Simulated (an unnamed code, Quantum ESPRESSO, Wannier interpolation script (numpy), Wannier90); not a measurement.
# CrN: intrinsic Hall effects

Wanted: a Wannier model of CrN with spin–orbit coupling, checked against the run, and its Hall response.

Method: PBEsol, plane waves, spinors with spin–orbit coupling; Wannier interpolation on the unnamed code's states.

### Step 1. The structure

The structure is cubic, space group F-43m (No. 216). Conventional cell: a = 4.400 Å, b = 4.400 Å, c = 4.400 Å, α = 90.00°, β = 90.00°, γ = 90.00°. Nearest to Cr lie 4 N at 1.91 Å. Nearest to N lie 4 Cr at 1.91 Å. Farther neighbours and most contacts between anions are not listed.

The cell is taken from the Materials Project. The cell comes from a database of computed structures and need not be a phase that has been made.

### Step 2. SCF on spinors

Without spin–orbit coupling the anomalous Hall conductivity of a collinear magnet vanishes, so the run uses two-component states. It also sets the energy scale for the windows of the Wannier step. With the coupling on, the direction of the moments lowers the symmetry and decides which components may be finite. A path through the zone is solved too, as a test for the model.

Starting order: parallel moments, majority spin along (0.00, 1.00, 0.00).

File input.yaml:

```yaml
crystal:
  lattice:
    - [0.0, 2.19985822, 2.19985822]
    - [2.19985822, 0.0, 2.19985822]
    - [2.19985822, 2.19985822, 0.0]
  atoms:
    - { symbol: Cr, position: [0.25, 0.25, 0.25], spin: 3.0, spin_axis: [0.0, 1.0, 0.0] }
    - { symbol: "N", position: [0.0, 0.0, 0.0] }
kpoints:
  mp_grid: { grid: [8, 8, 8] }
  band_path:
    path:
      - [0.0, 0.0, 0.0]
      - [-0.5, -0.5, 0.0]
      - [-0.375, -0.375, 0.25]
      - [-0.375, 0.0, 0.375]
      - [0.0, 0.0, 0.0]
      - [0.0, 0.0, 0.5]
    npoints: 15
scf:
  occupations: { method: fermi_dirac, width: 0.05 }
  n_extra_bands: 11
  max_iter: 120
hamiltonian:
  xc: pbesol
  pseudopotentials: { kind: nc_fr }
magnetization:
  noncollinear: true
  spin_orbit: true
basis:
  ecutwfc: 1020.0
output:
  write_bands: true
  eigenvalues: true
checkpoint:
  write: ck
```

On the command line:

```sh
$ dft run input.yaml --threads 2 --pin off --max-ram 6144MiB --backend cpu --events-out ev --progress --plain --runs-dir out
```

Numbers of over 12 decimals in the logs are rounded to 6 here.

Log:

```text
Warning: basis.ecutwfc = 1020 eV is below the records' recommended 1278.935154 eV, and the density's cutoff is lower with it unless basis.ecutrho_ratio is high enough to keep the records' density cutoff: compare with a run at a higher cutoff
scf.n_extra_bands = 11 over 19 filled bands (N_el = 19.0): the run solves 30 bands
Engine: dft, aarch64-unknown-linux-gnu
Pseudopotentials: kind: nc_fr
Pseudopotential: Cr, nc_fr, valence charge 14, recommended cutoff 1278.935154 eV (normal), Cr.nc_fr.paw (PseudoDojo's, or run here from an input of PseudoDojo's: the run reads no file of this project's for it)
Pseudopotential: N, nc_fr, valence charge 5, recommended cutoff 1142.878222 eV (normal), N.nc_fr.paw (PseudoDojo's, or run here from an input of PseudoDojo's: the run reads no file of this project's for it)
Functional definition: PBEsol
  exchange = pbesol_x
  correlation = pbesol_c
Crystal: 2 atoms, lattice volume = 21.292 Å³
Basis set: ecut = 1020 eV, 1591 PW (Γ)
Bands: 30, of which v1, the nominal top of the filled ones, is band 19 counted from 1 (18 counted from 0)
Symmetry: 4 space group operations + 4 with time reversal
Magnetic group: BNS 119.319 (UNI 979), of the structure as read, at distance tolerance 2.8e-5 Å
k-points: 87 of 512 (time reversal used)
Projection manifold: j_resolved (fully-relativistic pseudo-atomic orbitals)
Non-local potential: Cr, projectors of the file, l = 0: 2, l = 1: 4, l = 2: 4
Non-local potential: N, projectors of the file, l = 0: 2, l = 1: 4
Initial density: superposition of atomic densities (chi_scale 0.1, normalization cell, long waves kept (reshape's long-wave potential 0.00 eV rms))
Starting moments: Σ|m| = 3 μB on 1 of 2 sites
Initial wavefunctions: pseudopotential atomic-orbital guess
Functional: x = pbesol(κ = 0.804, μ = 0.123457), c = pbesol(β = 0.046)
SCF iter   1: F=—  HF=-2702.115277 eV  |F-HF|=—  |Δ(HF+E_count)|=         —  Δρ=1.87e-1  dr2=5.95e0  dr2_m=1.70e0  ethr=3.10e-3  |M|=2.21e0 ∫|m|=2.32e0 μB  |m|>n=0.0e0 m-floor=0.0e0 τ_xc=0.0e0 mc-row=0.0e0  β_m=0.30  ⟨swp⟩=8.8  Hψ=15803  notcnv=0  defer=42
preconditioner: auto → none  [metal: Δε(μ)=0.082 eV  Ē_g=11.601 eV  σ=0.050 eV  W_gap=0.37  n_scr=8 (ndim 8)  ℏωp=26.7 eV  f_vac=0.000  D(μ)=1.24/eV (n_scr^D=14)  sad-step TF]
SCF iter   2: F=—  HF=-2701.201410 eV  |F-HF|=—  |Δ(HF+E_count)|=   9.14e-1  Δρ=1.21e-1  dr2=7.81e-1  dr2_m=7.18e-1  ethr=3.10e-3  |M|=2.19e0 ∫|m|=2.37e0 μB  |m|>n=0.0e0 m-floor=0.0e0 τ_xc=1.1e-3 mc-row=0.0e0  β_m=0.30  ⟨swp⟩=3.2  Hψ=5504  notcnv=0  defer=293
SCF iter   3: F=—  HF=-2701.143597 eV  |F-HF|=—  |Δ(HF+E_count)|=   5.78e-2  Δρ=8.56e-2  dr2=6.86e-2  dr2_m=3.57e-1  ethr=3.10e-3  |M|=2.13e0 ∫|m|=2.36e0 μB  |m|>n=0.0e0 m-floor=0.0e0 τ_xc=1.6e-3 mc-row=0.0e0  β_m=0.30  ⟨swp⟩=2.1  Hψ=3984  notcnv=0  defer=284
SCF iter   4: F=—  HF=-2701.180092 eV  |F-HF|=—  |Δ(HF+E_count)|=   3.65e-2  Δρ=6.81e-2  dr2=2.83e-2  dr2_m=2.26e-1  ethr=3.61e-4  |M|=2.09e0 ∫|m|=2.31e0 μB  |m|>n=0.0e0 m-floor=0.0e0 τ_xc=1.7e-3 mc-row=0.0e0  β_m=0.30  ⟨swp⟩=2.6  Hψ=4513  notcnv=0  defer=284
SCF iter   5: F=—  HF=-2701.201587 eV  |F-HF|=—  |Δ(HF+E_count)|=   2.15e-2  Δρ=5.03e-2  dr2=1.14e-3  dr2_m=1.23e-1  ethr=1.49e-4  |M|=2.06e0 ∫|m|=2.30e0 μB  |m|>n=0.0e0 m-floor=0.0e0 τ_xc=1.9e-3 mc-row=0.0e0  β_m=0.30  ⟨swp⟩=2.7  Hψ=4464  notcnv=0  defer=282
SCF iter   6: F=—  HF=-2701.216649 eV  |F-HF|=—  |Δ(HF+E_count)|=   1.51e-2  Δρ=3.89e-2  dr2=1.92e-4  dr2_m=7.37e-2  ethr=6.02e-6  |M|=2.04e0 ∫|m|=2.28e0 μB  |m|>n=0.0e0 m-floor=0.0e0 τ_xc=2.0e-3 mc-row=0.0e0  β_m=0.30  ⟨swp⟩=2.3  Hψ=4898  notcnv=0  defer=276
SCF iter   7: F=—  HF=-2701.225809 eV  |F-HF|=—  |Δ(HF+E_count)|=   9.16e-3  Δρ=2.97e-2  dr2=2.95e-4  dr2_m=4.30e-2  ethr=1.01e-6  |M|=2.02e0 ∫|m|=2.26e0 μB  |m|>n=0.0e0 m-floor=0.0e0 τ_xc=2.1e-3 mc-row=0.0e0  β_m=0.30  ⟨swp⟩=2.7  Hψ=4502  notcnv=0  defer=276
Mixer restart at iter 7: flushing history
spin-set hold released at iteration 7 (site moments contracting): the magnetisation degrees of freedom join the quasi-Newton model from the next iteration; the mixer history was flushed
SCF iter   8: F=—  HF=-2701.231259 eV  |F-HF|=—  |Δ(HF+E_count)|=   5.45e-3  Δρ=2.33e-2  dr2=1.36e-4  dr2_m=2.64e-2  ethr=1.01e-6  |M|=2.01e0 ∫|m|=2.25e0 μB  |m|>n=0.0e0 m-floor=0.0e0 τ_xc=2.1e-3 mc-row=0.0e0  β_m=0.65  ⟨swp⟩=2.3  Hψ=4056  notcnv=0  defer=276
SCF iter   9: F=—  HF=-2701.248029 eV  |F-HF|=—  |Δ(HF+E_count)|=   1.68e-2  Δρ=1.53e-2  dr2=4.86e-2  dr2_m=1.03e-4  ethr=7.15e-7  |M|=1.97e0 ∫|m|=2.21e0 μB  |m|>n=0.0e0 m-floor=0.0e0 τ_xc=2.4e-3 mc-row=0.0e0  β_m=0.44  ⟨swp⟩=4.0  Hψ=6913  notcnv=0  defer=276
SCF iter  10: F=—  HF=-2701.239576 eV  |F-HF|=—  |Δ(HF+E_count)|=   8.45e-3  Δρ=2.01e-3  dr2=5.58e-5  dr2_m=1.97e-4  ethr=7.15e-7  |M|=1.97e0 ∫|m|=2.20e0 μB  |m|>n=0.0e0 m-floor=0.0e0 τ_xc=2.4e-3 mc-row=0.0e0  β_m=0.62  ⟨swp⟩=4.0  Hψ=6837  notcnv=0  defer=282
SCF iter  11: F=—  HF=-2701.239692 eV  |F-HF|=—  |Δ(HF+E_count)|=   1.16e-4  Δρ=1.04e-3  dr2=6.87e-6  dr2_m=5.33e-5  ethr=2.94e-7  |M|=1.97e0 ∫|m|=2.20e0 μB  |m|>n=0.0e0 m-floor=0.0e0 τ_xc=2.5e-3 mc-row=0.0e0  β_m=0.81  ⟨swp⟩=2.1  Hψ=3431  notcnv=0  defer=282
SCF iter  12: F=—  HF=-2701.239725 eV  |F-HF|=—  |Δ(HF+E_count)|=   3.32e-5  Δρ=1.62e-4  dr2=4.07e-6  dr2_m=9.41e-7  ethr=3.61e-8  |M|=1.97e0 ∫|m|=2.19e0 μB  |m|>n=0.0e0 m-floor=0.0e0 τ_xc=2.5e-3 mc-row=0.0e0  β_m=0.74  ⟨swp⟩=3.0  Hψ=4572  notcnv=0  defer=282
SCF iter  13: F=—  HF=-2701.239724 eV  |F-HF|=—  |Δ(HF+E_count)|=   7.21e-7  Δρ=9.35e-5  dr2=2.22e-7  dr2_m=4.27e-7  ethr=2.14e-8  |M|=1.97e0 ∫|m|=2.19e0 μB  |m|>n=0.0e0 m-floor=0.0e0 τ_xc=2.5e-3 mc-row=0.0e0  β_m=0.84  ⟨swp⟩=2.7  Hψ=4384  notcnv=0  defer=282
SCF iter  14: F=—  HF=-2701.239725 eV  |F-HF|=—  |Δ(HF+E_count)|=   1.69e-7  Δρ=2.02e-5  dr2=1.30e-8  dr2_m=2.00e-8  ethr=5.26e-10  |M|=1.97e0 ∫|m|=2.19e0 μB  |m|>n=0.0e0 m-floor=0.0e0 τ_xc=2.5e-3 mc-row=0.0e0  β_m=0.87  ⟨swp⟩=10.1  Hψ=10780  notcnv=0
SCF iter  15: F=-2701.239725 eV  HF=-2701.239725 eV  |F-HF|=8.82e-11  |Δ(HF+E_count)|=   6.55e-9  Δρ=2.31e-6  dr2=2.65e-10  dr2_m=2.61e-10  ethr=6.84e-11  |M|=1.97e0 ∫|m|=2.19e0 μB  |m|>n=0.0e0 m-floor=0.0e0 τ_xc=2.5e-3 mc-row=0.0e0  ⟨swp⟩=3.9  Hψ=6253  notcnv=0
SCF 1 converged in 15 iterations: F = -2701.239725 eV  dr2 = 2.65e-10
NSCF: frozen V_eff on 76 k-points
SCF converged after 15 iterations
Magnetization: |M| = 1.9668 μB,  M = (-0.0000, +1.9668, +0.0000) μB
Absolute magnetization: 2.1932 μB (∫|m|)
  site 0: m = (-0.0000, +1.6462, +0.0000) μB, |m| = 1.6462 μB  (R = 0.79 Å)
  site 1: m = (-0.0000, -0.1012, +0.0000) μB, |m| = 0.1012 μB  (R = 0.79 Å)
Free energy (F): -2701.239725 eV
Harris-Foulkes:  -2701.239725 eV  (|F-HF|=8.82e-11)
Internal energy: -2701.230076 eV  (E = F + TS)
E sigma→0 (E₀):  -2701.234900 eV
Entropy (-TS):   -0.009649 eV (-4.824 meV/atom)
Fermi energy:    13.750539 eV
--- Per-component energies (eV) ---
  E_band       = -207.917521
  E_kinetic    = 1237.524868
  E_local      = -2124.738525  (includes V_loc(G=0)·N_el)
  E_nonlocal   = -203.806475
  E_hartree    = 669.325826
  E_xc         = -437.693325
  E_vxc        = -455.549743  (∫ρ·V_xc dr)
  E_ewald      = -1841.842444
  E_smearing   = -0.009649  (= −TS)
  E_closure    = -0.000000  (closes the sum)
  Σ components = -2701.239725   (vs F -2701.239725, Δ=0.00e0)
--- Band table (eV; the first three rows and the last of 87) ---
  k-point 0: bands = [... 15 lower, 8.5373, 12.2922, 12.2923, 14.8346, 14.8346, 16.2269, 16.4517, 17.8123, ... 7 higher]
  k-point 1: bands = [... 15 lower, 8.6315, 12.2469, 12.2552, 14.7389, 14.7487, 16.5954, 17.0401, 17.6168, ... 7 higher]
  k-point 2: bands = [... 15 lower, 8.8395, 12.2522, 12.2674, 14.6549, 14.6714, 15.6119, 16.6763, 17.2159, ... 7 higher]
  k-point 86: bands = [... 15 lower, 9.8995, 11.3091, 12.3909, 12.4783, 13.2809, 14.2743, 14.4730, 15.4632, ... 7 higher]
```

Elapsed: 47 s, on 2 threads of Arm Neoverse V1, shared host; peak memory 0.53 GiB.

The column dr2 measures how far the density is from self-consistency, as an energy; F and HF (Harris–Foulkes) agree once it is small.

Numbers from this step:

- Fermi energy: 13.75 eV
- magnetization: 1.967 μB

Spin moment about the atom, smooth weight 0.5 Å wide by atom:

```csv
atom,x (μB),y (μB),z (μB),size
Cr1,0.00,1.82,0.00,1.82
N2,0.00,0.38,0.00,0.38
```

The run ends ferromagnetic, in the typed pattern.

The cutoff lies under the one recommended for these potentials, to save time; total energies need not be converged at it.

### Step 3. Wannier functions

Hall sums need up to millions of k-points, far too many to solve directly. Wannier functions carry the Hamiltonian from a coarse mesh to any point. States in the frozen window are kept exactly on the mesh, and the wide outer window gives the s and p orbitals states to project on.

Trial orbitals: Cr 4s, Cr 3d, N 2s and N 2p (20 spinor functions). The windows are counted from the Fermi energy of the run before: outer to 14.6 eV above it, frozen to 3.0 eV.

input.yaml, the sections that differ from step 2:

```yaml
kpoints:
  mp_grid: { grid: [8, 8, 8] }
checkpoint:
  read: ck
  post_process_only: true
output:
  wannier:
    kmesh: [5, 5, 5]
    projections:
      - { species: Cr, l: s, shell: 4 }
      - { species: Cr, l: d, shell: 3 }
      - { species: "N", l: s, shell: 2 }
      - { species: "N", l: p, shell: 2 }
    seedname: w
    disentanglement: { window: [-2.91, 28.38], frozen_window: [-2.91, 16.75] }
# crystal, scf, hamiltonian, magnetization, basis: as in step 2
```

Log:

```text
[...]
Crystal: 2 atoms, lattice volume = 21.292 Å³
Basis set: ecut = 1020 eV, 1591 PW (Γ)
Bands: 30, of which v1, the nominal top of the filled ones, is band 19 counted from 1 (18 counted from 0)
Symmetry: 4 space group operations + 4 with time reversal
[...]
k-points: 87 of 512 (time reversal used)
Projection manifold: j_resolved (fully-relativistic pseudo-atomic orbitals)
[...]
Stability of the state it starts from, as read at its close in the noncollinear treatment: not read negative (Ritz values of 1 − χ₀K, real part plus size of imaginary part, from 0.54 to 0.68, by its mixing steps under the symmetry group of the SCF that read it)
Starting moments: Σ|m| = 3 μB on 1 of 2 sites; this step starts from the density that it was given
[...]
NSCF: frozen V_eff on 87 k-points
SCF 1: post-processed at a frozen density
[...]
WARN: eigensolver did not converge in 3 slots of this pass, the one above among them; of largest residual over every band (k=0): 2 band(s) unlocked (lowest unlocked band 28, counted from 0; max residual 1.06e-3 eV among the unlocked bands, 1.06e-3 eV over every band); of lowest unlocked band (k=0): band 28
the Wannier pass solved 26 of the 125 points of its mesh, and has the states at the others by symmetry: states obtained by the crystal's operations at points that were solved too leave a residual of 3.11e-13 eV (read by the count's bands and the next), within 1.11e-5 eV
[...]
post-processed at a frozen density (a non-self-consistent diagonalisation pass)
Frozen density: held to its close (this run's Kohn–Sham map moves it by 1.005 times the closing residual that it is held to, a close tighter than 2.5e-8 e/Å³ being held as that figure; up to 4 times is held)
Magnetization: |M| = 1.9668 μB,  M = (+0.0000, +1.9668, +0.0000) μB
Absolute magnetization: 2.1932 μB (∫|m|)
  site 0: m = (+0.0000, +1.6462, +0.0000) μB, |m| = 1.6462 μB  (R = 0.79 Å)
  site 1: m = (-0.0000, -0.1012, +0.0000) μB, |m| = 0.1012 μB  (R = 0.79 Å)
Free energy (F): -2701.239725 eV
[...]
Internal energy: -2701.230076 eV  (E = F + TS)
E sigma→0 (E₀):  -2701.234900 eV
Entropy (-TS):   -0.009649 eV (-4.824 meV/atom)
Fermi energy:    13.750539 eV
[...]
--- Band table (eV; the first three rows and the last of 87) ---
  k-point 0: bands = [... 15 lower, 8.5373, 12.2922, 12.2923, 14.8346, 14.8346, 16.2269, 16.4517, 17.8123, ... 7 higher]
  k-point 1: bands = [... 15 lower, 8.6315, 12.2469, 12.2552, 14.7389, 14.7487, 16.5954, 17.0401, 17.6168, ... 7 higher]
  k-point 2: bands = [... 15 lower, 8.8395, 12.2522, 12.2674, 14.6549, 14.6714, 15.6119, 16.6763, 17.2159, ... 7 higher]
  k-point 86: bands = [... 15 lower, 9.8995, 11.3091, 12.3909, 12.4783, 13.2809, 14.2743, 14.4730, 15.4632, ... 7 higher]
```

Run time: 39 s. Hardware: 2 threads; peak memory 0.55 GiB.

The run warns that some states missed the solver's threshold; the test on the path below shows whether that reached the model.

The run wrote the overlaps, projections and energies for the next step.

### Step 4. Sums over the zone

The Berry curvature peaks sharply where spin–orbit coupling splits states near the Fermi energy, so the sum is repeated on finer meshes, and a temperature smooths the occupation step.

A script picks the subspace from the projections, lowers the spread by a short descent, and takes spin and orbital operators from the orthonormalised projections. Pairs of states closer than 0.02 eV are damped in the spin and orbital sums (the key broadening serves the optics alone). Meshes are rounded to multiples of the Wannier mesh, and the results are averaged over the point group, which imposes its zeros and equalities. The tops of the windows are set anew from the energies on the Wannier mesh. Vectors are given as (σ_yz, σ_zx, σ_xy). The axis is that of the majority spin, which the programs print as a positive magnetization (up less down electrons); the magnetic moment of electrons points against their spin, so papers that count along it give the other sign.

File berry.in:

```
seed = w
model = projections
fermi_energy = 13.75054
temperature = 300
threads = 2
electrons = 11
moments = -0.000 1.817 0.000  -0.000 0.382 0.000
meshes = 25 25 25  55 55 55  80 80 80
reduce_mesh = true
outer_window = -2.91 27.39
frozen_window = -2.91 16.75
subspace_iterations = 15
spread_steps = 150
start = atomic
broadening = 0.05
plane = -0.0 -0.5 -0.5  0 1 0  0 0 1
plane_points = 61
node_window = 0.2
node_mesh = 14
tight_binding_limit = true
bands_file = bands.tsv
path = 0 0 0  -0.5 -0.5 0  -0.375 -0.375 0.25  -0.375 0 0.375  0 0 0  -0 -0 0.5
check_window = 1.5
```

On the command line:

```sh
$ python berry.py berry.in
```

Log:

```text
Wannier interpolation of Berry-phase quantities

 bands 32, functions 20, k-points 125 (5 5 5), neighbours 8
 states in the outer window: 20 to 23; frozen: 12 to 18
 subspace: Omega_I = 12.4998 A^2 after 15 iterations; least singular value of the projections 2.22e-02; spread descent 20 steps; share on the trial orbitals 0.9648
 total spread 29.6864 A^2
   n      centre (A)                     spread (A^2)
   1    1.0999    1.0999    1.0999     8.6233
   2    1.0999    1.0999    1.0999     8.6233
   3    1.0999    1.0999    1.0999     0.6554
   4    1.1000    1.0999    1.0999     0.6554
   5    1.0999    1.0999    1.0999     0.5820
   6    1.1000    1.0999    1.0999     0.5820
[...]
sums are averaged over 8 operations of the point group (4 with time reversal)
 Fermi level of the model for 11 electrons at 300 K: 13.7972 eV (+47 meV from the typed one)

 bands on the path within 1.5 eV of the Fermi level: miss against the run's own, r.m.s. 94.6 meV, largest 631 meV (672 levels)
 model ready after 9 s

 anomalous Hall conductivity at the Fermi level (S/cm)
   mesh            T = 0: yz          zx          xy    |  T: yz          zx          xy       seconds   points summed
   25   25   25          0.0       -66.5         0.0  |         0.0       -76.9         0.0       6.8     15625
   55   55   55          0.0       -60.2         0.0  |         0.0       -90.8         0.0      11.2     25125
   80   80   80          0.0       -77.1         0.0  |         0.0       -88.7         0.0      31.2     73625
 mesh 25 25 25: spin Hall z:xy x:yz y:zx     -98.1    -195.2     -15.3; orbital     663.3     671.8     670.9; Nernst   0.000   0.044   0.000
 mesh 55 55 55: spin Hall z:xy x:yz y:zx     -64.3     -78.8     -15.1; orbital     672.9     674.6     677.6; Nernst   0.000   0.087   0.000
 mesh 80 80 80: spin Hall z:xy x:yz y:zx    -279.4    -206.7     -16.5; orbital     666.3     669.2     670.9; Nernst   0.000  -0.134   0.000
 without the off-diagonal position elements, mesh 55 55 55, at T:         0.0       -90.9         0.0
 largest part removed by the averaging on the shifted mesh 25 25 25 (noise of model and mesh): ahc 3, shc 156, ohc 15

 at the Fermi level, T = 300 K: states below 10.999, density of states 0.810 /eV a cell
 anomalous Nernst conductivity yz zx xy (A/(m K)):     0.000    -0.134     0.000
 plasma energies xx yy zz (eV):    7.648    7.647    7.648
 spin moment of the model (muB):    0.000    1.982    0.000
 orbital moment about the atoms (muB):   0.0000  -0.0099   0.0000
 spin Hall conductivity ((hbar/e) S/cm); rows current, columns field
   x         0.0        0.0        0.0
             0.0        0.0     -206.7
             0.0      279.4        0.0
   y         0.0        0.0       16.5
             0.0        0.0        0.0
           -16.5        0.0        0.0
   z         0.0     -279.4        0.0
           206.7        0.0        0.0
             0.0        0.0        0.0
 orbital (atom-centred) Hall conductivity ((hbar/e) S/cm); rows current, columns field
   x         0.0        0.0        0.0
             0.0        0.0      669.2
             0.0     -666.3        0.0
   y         0.0        0.0     -670.9
             0.0        0.0        0.0
           670.9        0.0        0.0
   z         0.0      666.3        0.0
          -669.2        0.0        0.0
             0.0        0.0        0.0
 Berry curvature dipole D_ab:  -0.0242   0.0000   0.0000   0.0000   0.0000   0.0000   0.0000   0.0000   0.0242

[...]
curvature map on 61 x 61 points: largest |Omega| x y z (A^2)        6.4       41.8       43.0

 touching points of neighbouring bands within 0.2 eV: 2 found (3 s; the search isn't exhaustive)
    k (fractional)              lower band  E-EF (eV)  Chern number
  -0.1027   0.4364   0.3334       11      -0.034 line or unresolved
  -0.2084   0.3098   0.1014       11      -0.073 line or unresolved

 done after 69 s
```

It took 69 s on 2 threads; peak memory 0.2 GiB; 2.2 min of CPU time.

The model misses the run's bands near the Fermi energy by more than 50 meV r.m.s. or 400 meV, so its sums are not taken as properties.

Read from the output:

| Item | Value |
| --- | --- |
| least singular value of the projections | 0.02216 |
| miss along the path near the Fermi energy, r.m.s. | 0.09460 eV |
| miss along the path near the Fermi energy, largest | 0.6309 eV |

(Continued in part 2 of 2.)

[Logs and program files are shortened in this print: banners, set-up blocks, solver, clock and traceback lines can be left out without a mark of their own.]

[Logs are printed without paths, hosts, clocks, repeated set-up lines and the standing remarks that a program may print on its own settings, such as how far it seeks lower states.]

[Hosts, paths, dates, database ids (printed as entryN), source tags and the programs' standing remarks are cut or masked in the printed files.]

[Where a cell is said to come from a database of computed structures, the database is the Materials Project.]

[Lattice constants of own cells that a recipe calls measured were typed without a cited source.]

[This study's Quantum ESPRESSO runs used version 7.5.]
